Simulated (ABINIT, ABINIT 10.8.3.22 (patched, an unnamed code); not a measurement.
# How the form of the self-energy moves the gap of RbH (Fm-3m)

How much does the gap of RbH (Fm-3m) depend on the approximation to the self-energy?

Main program and level: ABINIT 10.8.3.22 (patched build); LDA and many-body steps on it, plane waves.

The database entry behind the starting cell differs from later determinations by our own check (0.1 to 0.3 % short, probably kX units), so it need not match the best structure at ambient conditions.

## 1. The starting structure

It takes space group Fm-3m (No. 225, cubic). Conventional cell: a = 6.037 Å, b = 6.037 Å, c = 6.037 Å, α = 90.00°, β = 90.00°, γ = 90.00°. Nearest to Rb lie 6 H at 3.02 Å. Nearest to H lie 6 Rb at 3.02 Å. Farther neighbours are not listed.

The cell and positions come from the Crystallography Open Database and are kept as given unless a step says otherwise.

## 2. Empty states on the mesh, 4×4×4 mesh, 141 bands

This step: ABINIT 10.8.3.22 (patched build); DFT, LDA, plane waves, norm-conserving pseudopotentials.

The sums over transitions need many empty states on a uniform mesh; this step solves for them.

File run.abi:

```
acell 3*1.0 Angstrom
rprim 
  0.000000000000 3.018500000000 3.018500000000
  3.018500000000 0.000000000000 3.018500000000
  3.018500000000 3.018500000000 0.000000000000
ntypat 2
znucl 37 1
natom 2
typat 1 2
xred 
  0.000000000000 0.000000000000 0.000000000000
  0.500000000000 0.500000000000 0.500000000000
pp_dirpath "pseudos"
pseudos "Rb.upf, H.upf"
ecut 31
ngkpt 4 4 4
nshiftk 1
shiftk 0 0 0
kptopt 1
chksymbreak 0
iscf -2
irdden 1
istwfk *1
nband 141
nbdbuf 12
tolwfr 1e-09
nstep 60
prtvol 0
indata_prefix "in"
outdata_prefix "out"
tmpdata_prefix "tmp"
```

On the command line:

```console
$ abinit run.abi > log
```

Numbers of over 12 decimals in the logs are rounded to 6 here.

The program printed:

```text
.Version 10.8.3.22 of ABINIT. v10.8.2 released Aug 2026.

 Symmetries : space group Fm -3 m (#225); Bravais cF (face-center cubic)
[... echo of the input left out ...]
== DATASET  1 ==================================================================
-   mpi_nproc: 1, omp_nthreads: -1 (-1 if OMP is not activated)

--- !DatasetInfo
iteration_state: {dtset: 1, }
dimensions: {natom: 2, nkpt: 8, mband: 141, nsppol: 1, nspinor: 1, nspden: 1, mpw: 3119, }
cutoff_energies: {ecut:  31.0, pawecutdg:  -1.0, }
[...]
3.32764    3.32764    3.34072    3.40098    3.40098    3.40098    3.40188    3.40188
   3.40188    3.40420    3.40420    3.40420    3.40424    3.40424    3.40424    3.40614
   3.40614    3.56729    3.56738    3.60480    3.60480
 prteigrs : prtvol=0 or 1, do not print more k-points.

== END DATASET(S) ==============================================================
================================================================================

 -outvars: echo values of variables after computation  --------
            nband         141
             nkpt           8
          spgroup         225
 [... the other variables as echoed above ...]

 Calculation completed.
```

It took 99 s on 1 MPI rank of Arm Neoverse V1, shared host; peak memory 0.12 GiB.

This step gave:

* gap: 2.536 eV
* k of the valence top: 0.5, 0, 0
* k of the conduction bottom: 0.5, 0, 0
* least direct gap: 2.536 eV
* k points computed: 8
* lowest point of the top converged band, above the valence top: 92.3685 eV

On this mesh the gap is 2.536 eV.

The density comes from a self-consistent run that is not shown.

## 3. Screening, 4×4×4 mesh, 55 bands, screening to 114.3 eV

The RPA dielectric matrix is built and inverted for each q.

This step: RPA screening on LDA, plane waves, norm-conserving pseudopotentials.

run.abi, as its differences from that of step 2:

```diff
@@ -20,10 +20,11 @@
 chksymbreak 0
-iscf -2
-irdden 1
 istwfk *1
-nband 141
-nbdbuf 12
-tolwfr 1e-09
-nstep 60
-prtvol 0
+occopt 1
+irdwfk 1
+optdriver 3
+nband 55
+ecuteps 4.2
+inclvkb 2
+awtr 1
+symchi 1
 indata_prefix "in"
```

On the command line:

```console
$ abinit run.abi > log
```

The program printed:

```text
.Version 10.8.3.22 of ABINIT. v10.8.2 released Aug 2026.

 Symmetries : space group Fm -3 m (#225); Bravais cF (face-center cubic)
[... echo of the input left out ...]
== DATASET  1 ==================================================================
-   mpi_nproc: 1, omp_nthreads: -1 (-1 if OMP is not activated)

--- !DatasetInfo
iteration_state: {dtset: 1, }
dimensions: {natom: 2, nkpt: 8, mband: 55, nsppol: 1, nspinor: 1, nspden: 1, mpw: 3119, }
cutoff_energies: {ecut:  31.0, pawecutdg:  -1.0, }
electrons: {nelect:   1.00000000E+01, charge:   0.00000000E+00, occopt:   1.00000000E+00, tsmear:   1.00000000E-02, }

 SCREENING: Calculation of the susceptibility and dielectric matrices

 Based on a program developped by R.W. Godby, V. Olevano, G. Onida, and L. Reining.
 Incorporated in ABINIT by V. Olevano, G.-M. Rignanese, and M. Torrent.
.Using double precision arithmetic ; gwpc =  8

[... cell and pseudopotentials left out ...]
--------------------------------------------------------------------------------

 ==== K-mesh for the wavefunctions ====
 Number of points in the irreducible wedge :     8
[... list of points left out ...]
 Together with 48 symmetry operations and time-reversal symmetry
 yields    64 points in the full Brillouin Zone.

 ==== Q-mesh for the screening function ====
 Number of points in the irreducible wedge :     8
[... list of points left out ...]
 Together with 48 symmetry operations and time-reversal symmetry
 yields    64 points in the full Brillouin Zone.

 setmesh: FFT mesh size selected  =    27x   27x   27
          total number of points  =        19683

 vcoul_init : cutoff-mode = AUXILIARY_FUNCTION
 q-points for optical limit:   1
     1)      0.000010    0.000020    0.000030

- screening: taking advantage of time-reversal symmetry
- Maximum band index for partially occupied states nbvw = 5
- Remaining bands to be divided among processors   nbcw = 50
- Number of bands treated by each node ~50

 Number of electrons calculated from density =   10.0000; Expected =   10.0000
 average of density, n =  0.026940
 r_s =    2.0694
 omega_plasma =   15.8327 [eV]

 calculating chi0 at frequencies [eV] :
  1    0.000000E+00    0.000000E+00
  2    0.000000E+00    1.583272E+01

--------------------------------------------------------------------------------
  q-point number  1        q = ( 0.000000, 0.000000, 0.000000) [r.l.u.]
--------------------------------------------------------------------------------
[... chi0 elements left out ...]
 For q-point:  0.000010 0.000020 0.000030
  dielectric constant =   2.9004
  dielectric constant without local fields =   3.3185

  Average fulfillment of the sum rule on Im[epsilon] for q-point    1 :     75.62  [%]
[... wings left out ...]
  q-point number  2        q = ( 0.250000, 0.000000, 0.000000) [r.l.u.]
--------------------------------------------------------------------------------
[... chi0 elements left out ...]
  Average fulfillment of the sum rule on Im[epsilon] for q-point    2 :     89.61  [%]

 [... 6 further q-points ...]
```

Run time: 16 s. Hardware: 1 MPI rank; peak memory 0.23 GiB.

Numbers from this step:

```yaml
eps_infinity_with_local_fields_on_this_mesh_along_the_program_s_q_direction: 2.900
the_same_without_local_fields: 3.318
plasma_frequency: 15.83 eV
plane_waves_in_the_screening_matrix: 169
```

Local fields lower ε∞ by 13 %.

## 4. G0W0, Godby-Needs plasmon pole

The self-energy is evaluated for the states that the input lists, and the levels follow from it, in one-shot runs by the linearised quasiparticle equation.

This step: G0W0 on LDA, plane waves, norm-conserving pseudopotentials.

run.abi, as its differences from that of step 3:

```diff
@@ -23,8 +23,17 @@
 irdwfk 1
-optdriver 3
+optdriver 4
 nband 55
+gwcalctyp 0
+ecutsigx 31
+symsigma 1
+nkptgw 2
+kptgw 
+  0.5000000000 0.0000000000 0.0000000000
+  0.0000000000 0.0000000000 0.0000000000
+bdgw 
+  3 8
+  2 9
 ecuteps 4.2
-inclvkb 2
-awtr 1
-symchi 1
+irdscr 1
+ppmodel 1
 indata_prefix "in"
```

On the command line:

```console
$ abinit run.abi > log
```

The program printed:

```text
.Version 10.8.3.22 of ABINIT. v10.8.2 released Aug 2026.

 Symmetries : space group Fm -3 m (#225); Bravais cF (face-center cubic)
[... echo of the input left out ...]
== DATASET  1 ==================================================================
-   mpi_nproc: 1, omp_nthreads: -1 (-1 if OMP is not activated)

--- !DatasetInfo
iteration_state: {dtset: 1, }
dimensions: {natom: 2, nkpt: 8, mband: 55, nsppol: 1, nspinor: 1, nspden: 1, mpw: 3119, }
cutoff_energies: {ecut:  31.0, pawecutdg:  -1.0, }
electrons: {nelect:   1.00000000E+01, charge:   0.00000000E+00, occopt:   1.00000000E+00, tsmear:   1.00000000E-02, }

 SIGMA: Calculation of the GW corrections

 Based on a program developped by R.W. Godby, V. Olevano, G. Onida, and L. Reining.
 Incorporated in ABINIT by V. Olevano, G.-M. Rignanese, and M. Torrent.
.Using double precision arithmetic ; gwpc =  8

[... cell and pseudopotentials left out ...]
--------------------------------------------------------------------------------

 ==== K-mesh for the wavefunctions ====
 Number of points in the irreducible wedge :     8
[... list of points left out ...]
 Together with 48 symmetry operations and time-reversal symmetry
 yields    64 points in the full Brillouin Zone.

 ==== Q-mesh for screening function ====
 Number of points in the irreducible wedge :     8
[... list of points left out ...]
 Together with 48 symmetry operations and time-reversal symmetry
 yields    64 points in the full Brillouin Zone.

 vcoul_init : cutoff-mode = AUXILIARY_FUNCTION
 q-points for optical limit:   1
     1)      0.000010    0.000020    0.000030
 setmesh: FFT mesh size selected  =    45x   45x   45
          total number of points  =        91125

 Number of electrons calculated from density =   10.0000; Expected =   10.0000
 average of density, n =  0.026940
 r_s =    2.0694
 omega_plasma =   15.8327 [eV]

 === KS Band Gaps ===
  >>>> For spin  1
   Minimum direct gap =   2.5356 [eV], located at k-point      :   0.5000  0.0000  0.0000
   Fundamental gap    =   2.5356 [eV], Top of valence bands at :   0.5000  0.0000  0.0000
                                       Bottom of conduction at :   0.5000  0.0000  0.0000
 SIGMA fundamental parameters:
 PLASMON POLE MODEL  1
 number of plane-waves for SigmaX                 3119
 number of plane-waves for SigmaC and W            169
 number of plane-waves for wavefunctions          3119
 number of bands                                    55
 number of independent spin polarizations            1
 number of spinorial components                      1
 number of k-points in IBZ                           8
 number of q-points in IBZ                           8
 number of symmetry operations                      48
 number of k-points in BZ                           64
 number of q-points in BZ                           64
 number of frequencies for dSigma/dE                 9
 frequency step for dSigma/dE [eV]                0.25
 number of omega for Sigma on real axis              0
 max omega for Sigma on real axis  [eV]           0.00
 zcut for avoiding poles [eV]                     0.10

 EPSILON^-1 parameters (SCR file):
 dimension of the eps^-1 matrix on file            169
 dimension of the eps^-1 matrix used               169
 number of plane-waves for wavefunctions          3119
 number of bands                                    55
 number of q-points in IBZ                           8
 number of frequencies                               2
 number of real frequencies                          1
 number of imag frequencies                          1

 matrix elements of self-energy operator (all in [eV])

 Perturbative Calculation

--- !SelfEnergy_ee
iteration_state: {dtset: 1, }
kpoint     : [   0.500,    0.000,    0.000, ]
spin       : 1
KS_gap     :    2.536
QP_gap     :    5.019
Delta_QP_KS:    2.483
data: !SigmaeeData |
     Band     E0 <VxcDFT>   SigX SigC(E0)      Z dSigC/dE  Sig(E)    E-E0       E
        3 -10.629 -15.147 -20.890   3.068   0.777  -0.286 -17.227  -2.080 -12.709
        4 -10.629 -15.147 -20.890   3.068   0.777  -0.286 -17.227  -2.080 -12.709
        5  -0.550 -10.050 -13.445   1.529   0.782  -0.279 -11.508  -1.458  -2.008
        6   1.985  -6.866  -2.799  -2.840   0.836  -0.196  -5.841   1.025   3.010
        7   5.472  -8.410  -3.519  -3.074   0.827  -0.209  -6.907   1.503   6.976
        8   5.472  -8.410  -3.519  -3.074   0.827  -0.209  -6.907   1.503   6.976

--- !SelfEnergy_ee
iteration_state: {dtset: 1, }
kpoint     : [   0.000,    0.000,    0.000, ]
spin       : 1
KS_gap     :    8.543
QP_gap     :   10.953
Delta_QP_KS:    2.410
data: !SigmaeeData |
     Band     E0 <VxcDFT>   SigX SigC(E0)      Z dSigC/dE  Sig(E)    E-E0       E
[...]
7   6.044  -8.470  -3.307  -3.236   0.822  -0.216  -6.885   1.585   7.629
        8   6.044  -8.470  -3.307  -3.236   0.822  -0.216  -6.885   1.585   7.629
        9   6.044  -8.470  -3.307  -3.236   0.822  -0.216  -6.885   1.585   7.629

== END DATASET(S) ==============================================================
================================================================================

 -outvars: echo values of variables after computation  --------
           etotal      0.0000000000E+00
            nband          55
             nkpt           8
          spgroup         225
 [... the other variables as echoed above ...]

 Calculation completed.
```

It took 14 s on 1 MPI rank; peak memory 0.25 GiB.

Numbers from this step:

| Quantity | Value |
| --- | --- |
| G0W0 gap on the points computed | 5.018 eV |
| starting gap on the mesh | 2.536 eV |
| k of the valence top | 0.5, 0, 0 |
| k of the conduction bottom | 0.5, 0, 0 |
| Z at the valence top | 0.782 |
| Z at the conduction bottom | 0.836 |
| least direct G0W0 gap on the computed points | 5.018 eV |

The gap on the mesh goes from 2.54 eV to 5.02 eV, a correction of +2.48 eV.

## 5. G0W0, Hybertsen-Louie plasmon pole

run.abi, as its differences from that of step 4:

```diff
@@ -37,3 +37,3 @@
 irdscr 1
-ppmodel 1
+ppmodel 2
 indata_prefix "in"
```

On the command line:

```console
$ abinit run.abi > log
```

The program printed:

```text
.Version 10.8.3.22 of ABINIT. v10.8.2 released Aug 2026.

 Symmetries : space group Fm -3 m (#225); Bravais cF (face-center cubic)
[... echo of the input left out ...]
== DATASET  1 ==================================================================
-   mpi_nproc: 1, omp_nthreads: -1 (-1 if OMP is not activated)

--- !DatasetInfo
iteration_state: {dtset: 1, }
dimensions: {natom: 2, nkpt: 8, mband: 55, nsppol: 1, nspinor: 1, nspden: 1, mpw: 3119, }
cutoff_energies: {ecut:  31.0, pawecutdg:  -1.0, }
electrons: {nelect:   1.00000000E+01, charge:   0.00000000E+00, occopt:   1.00000000E+00, tsmear:   1.00000000E-02, }

 SIGMA: Calculation of the GW corrections

 Based on a program developped by R.W. Godby, V. Olevano, G. Onida, and L. Reining.
 Incorporated in ABINIT by V. Olevano, G.-M. Rignanese, and M. Torrent.
.Using double precision arithmetic ; gwpc =  8

[... cell and pseudopotentials left out ...]
--------------------------------------------------------------------------------

 ==== K-mesh for the wavefunctions ====
 Number of points in the irreducible wedge :     8
[... list of points left out ...]
 Together with 48 symmetry operations and time-reversal symmetry
 yields    64 points in the full Brillouin Zone.

 ==== Q-mesh for screening function ====
 Number of points in the irreducible wedge :     8
[... list of points left out ...]
 Together with 48 symmetry operations and time-reversal symmetry
 yields    64 points in the full Brillouin Zone.

 vcoul_init : cutoff-mode = AUXILIARY_FUNCTION
 q-points for optical limit:   1
     1)      0.000010    0.000020    0.000030
 setmesh: FFT mesh size selected  =    45x   45x   45
          total number of points  =        91125

 Number of electrons calculated from density =   10.0000; Expected =   10.0000
[...]
number of omega for Sigma on real axis              0
 max omega for Sigma on real axis  [eV]           0.00
 zcut for avoiding poles [eV]                     0.10

 EPSILON^-1 parameters (SCR file):
 dimension of the eps^-1 matrix on file            169
 dimension of the eps^-1 matrix used               169
 number of plane-waves for wavefunctions          3119
 number of bands                                    55
 number of q-points in IBZ                           8
 number of frequencies                               2
 number of real frequencies                          1
 number of imag frequencies                          1

 matrix elements of self-energy operator (all in [eV])

 Perturbative Calculation

--- !SelfEnergy_ee
iteration_state: {dtset: 1, }
kpoint     : [   0.500,    0.000,    0.000, ]
spin       : 1
KS_gap     :    2.536
QP_gap     :    5.236
Delta_QP_KS:    2.701
data: !SigmaeeData |
     Band     E0 <VxcDFT>   SigX SigC(E0)      Z dSigC/dE  Sig(E)    E-E0       E
        3 -10.629 -15.147 -20.890   2.919   0.833  -0.200 -17.500  -2.352 -12.982
        4 -10.629 -15.147 -20.890   2.919   0.833  -0.200 -17.500  -2.352 -12.982
        5  -0.550 -10.050 -13.445   1.242   0.835  -0.197 -11.847  -1.797  -2.347
[...]
--- !SelfEnergy_ee
iteration_state: {dtset: 1, }
kpoint     : [   0.000,    0.000,    0.000, ]
spin       : 1
KS_gap     :    8.543
QP_gap     :   11.342
Delta_QP_KS:    2.799
data: !SigmaeeData |
     Band     E0 <VxcDFT>   SigX SigC(E0)      Z dSigC/dE  Sig(E)    E-E0       E
[...]
8   6.044  -8.470  -3.307  -3.377   0.864  -0.157  -6.926   1.544   7.588
        9   6.044  -8.470  -3.307  -3.377   0.864  -0.157  -6.926   1.544   7.588

== END DATASET(S) ==============================================================
================================================================================

 -outvars: echo values of variables after computation  --------
           etotal      0.0000000000E+00
            nband          55
             nkpt           8
          spgroup         225
 [... the other variables as echoed above ...]

 Calculation completed.
```

Elapsed: 14 s, on 1 MPI rank; peak memory 0.25 GiB.

Numbers from this step:

```yaml
g0w0_gap_on_the_points_computed: 5.236 eV
starting_gap_on_the_mesh: 2.536 eV
k_of_the_valence_top: 0.5, 0, 0
k_of_the_conduction_bottom: 0.5, 0, 0
z_at_the_valence_top: 0.835
z_at_the_conduction_bottom: 0.871
least_direct_g0w0_gap_on_the_computed_points: 5.236 eV
```

Against G0W0 in ABINIT (4×4×4 mesh, 55 bands, screening to 114.3 eV, Godby-Needs plasmon pole), the gap moves by +0.218 eV.

## 6. G0W0, Engel-Farid plasmon pole

run.abi, as its differences from that of step 5:

```diff
@@ -37,3 +37,3 @@
 irdscr 1
-ppmodel 2
+ppmodel 4
 indata_prefix "in"
```

On the command line:

```console
$ abinit run.abi > log
```

The program printed:

```text
.Version 10.8.3.22 of ABINIT. v10.8.2 released Aug 2026.

 Symmetries : space group Fm -3 m (#225); Bravais cF (face-center cubic)
[... echo of the input left out ...]
== DATASET  1 ==================================================================
-   mpi_nproc: 1, omp_nthreads: -1 (-1 if OMP is not activated)

--- !DatasetInfo
iteration_state: {dtset: 1, }
dimensions: {natom: 2, nkpt: 8, mband: 55, nsppol: 1, nspinor: 1, nspden: 1, mpw: 3119, }
cutoff_energies: {ecut:  31.0, pawecutdg:  -1.0, }
[...]
Band     E0 <VxcDFT>   SigX SigC(E0)      Z dSigC/dE  Sig(E)    E-E0       E
[...]
8   6.044  -8.470  -3.307  -3.327   0.827  -0.209  -6.951   1.519   7.563
        9   6.044  -8.470  -3.307  -3.327   0.827  -0.209  -6.951   1.519   7.563

== END DATASET(S) ==============================================================
================================================================================

 -outvars: echo values of variables after computation  --------
           etotal      0.0000000000E+00
            nband          55
             nkpt           8
          spgroup         225
 [... the other variables as echoed above ...]

 Calculation completed.
```

Wall time 6.6 s (1 MPI rank); peak memory 0.24 GiB.

Numbers from this step:

* G0W0 gap on the points computed: 4.915 eV
* starting gap on the mesh: 2.536 eV
* k of the valence top: 0.5, 0, 0
* k of the conduction bottom: 0.5, 0, 0
* least direct G0W0 gap on the computed points: 4.915 eV

Against G0W0 in ABINIT (4×4×4 mesh, 55 bands, screening to 114.3 eV, Godby-Needs plasmon pole), the gap moves by −0.103 eV.

## 7. One-shot COHSEX

This step: one-shot COHSEX on LDA, plane waves, norm-conserving pseudopotentials.

run.abi, as its differences from that of step 6:

```diff
@@ -25,3 +25,3 @@
 nband 55
-gwcalctyp 0
+gwcalctyp 7
 ecutsigx 31
@@ -37,3 +37,2 @@
 irdscr 1
-ppmodel 4
 indata_prefix "in"
```

On the command line:

```console
$ abinit run.abi > log
```

The program printed:

```text
.Version 10.8.3.22 of ABINIT. v10.8.2 released Aug 2026.

 Symmetries : space group Fm -3 m (#225); Bravais cF (face-center cubic)
[... echo of the input left out ...]
== DATASET  1 ==================================================================
-   mpi_nproc: 1, omp_nthreads: -1 (-1 if OMP is not activated)

--- !DatasetInfo
iteration_state: {dtset: 1, }
dimensions: {natom: 2, nkpt: 8, mband: 55, nsppol: 1, nspinor: 1, nspden: 1, mpw: 3119, }
cutoff_energies: {ecut:  31.0, pawecutdg:  -1.0, }
[...]
Band     E0 <VxcDFT>   SigX SigC(E0)      Z dSigC/dE  Sig(E)    E-E0       E
[...]
8   6.044  -8.470  -3.307  -4.389   1.000   0.000  -7.696   0.774   6.818
        9   6.044  -8.470  -3.307  -4.389   1.000   0.000  -7.696   0.774   6.818

== END DATASET(S) ==============================================================
================================================================================

 -outvars: echo values of variables after computation  --------
           etotal      0.0000000000E+00
            nband          55
             nkpt           8
          spgroup         225
 [... the other variables as echoed above ...]

 Calculation completed.
```

Run time: 3.1 s. Hardware: 1 MPI rank; peak memory 0.21 GiB.

This step gave:

* quasiparticle gap on the points computed: 6.213 eV
* starting gap on the mesh: 2.536 eV
* k of the valence top: 0.5, 0, 0
* k of the conduction bottom: 0.5, 0, 0
* least direct quasiparticle gap on the computed points: 6.213 eV

Against G0W0 in ABINIT (4×4×4 mesh, 55 bands, screening to 114.3 eV, Godby-Needs plasmon pole), the gap moves by +1.195 eV.

[end of part 1 of 2]

[Paths, hosts, dates, memory and timing lines, banners, echoed tables and standing remarks are left out of the program output.]

[Logs are printed without paths, hosts, clocks, repeated set-up lines and the standing remarks that a program may print on its own settings, such as how far it seeks lower states.]

[Runs of the session that timed out or met a known fault of the program may be left out.]

[Hosts, paths, dates, database ids (printed as entryN), source tags and the programs' standing remarks are cut or masked in the printed files.]

[G0W0 gaps are taken among the corrected bands and points alone; a level outside them can change the order at an edge.]

[Where the unnamed code stands beside ABINIT at settings called matched, ABINIT's density can come from a denser mesh and the files from another edition; pairs whose starting gaps differed by over 0.03 eV were left out, so agreement reads better than it is.]
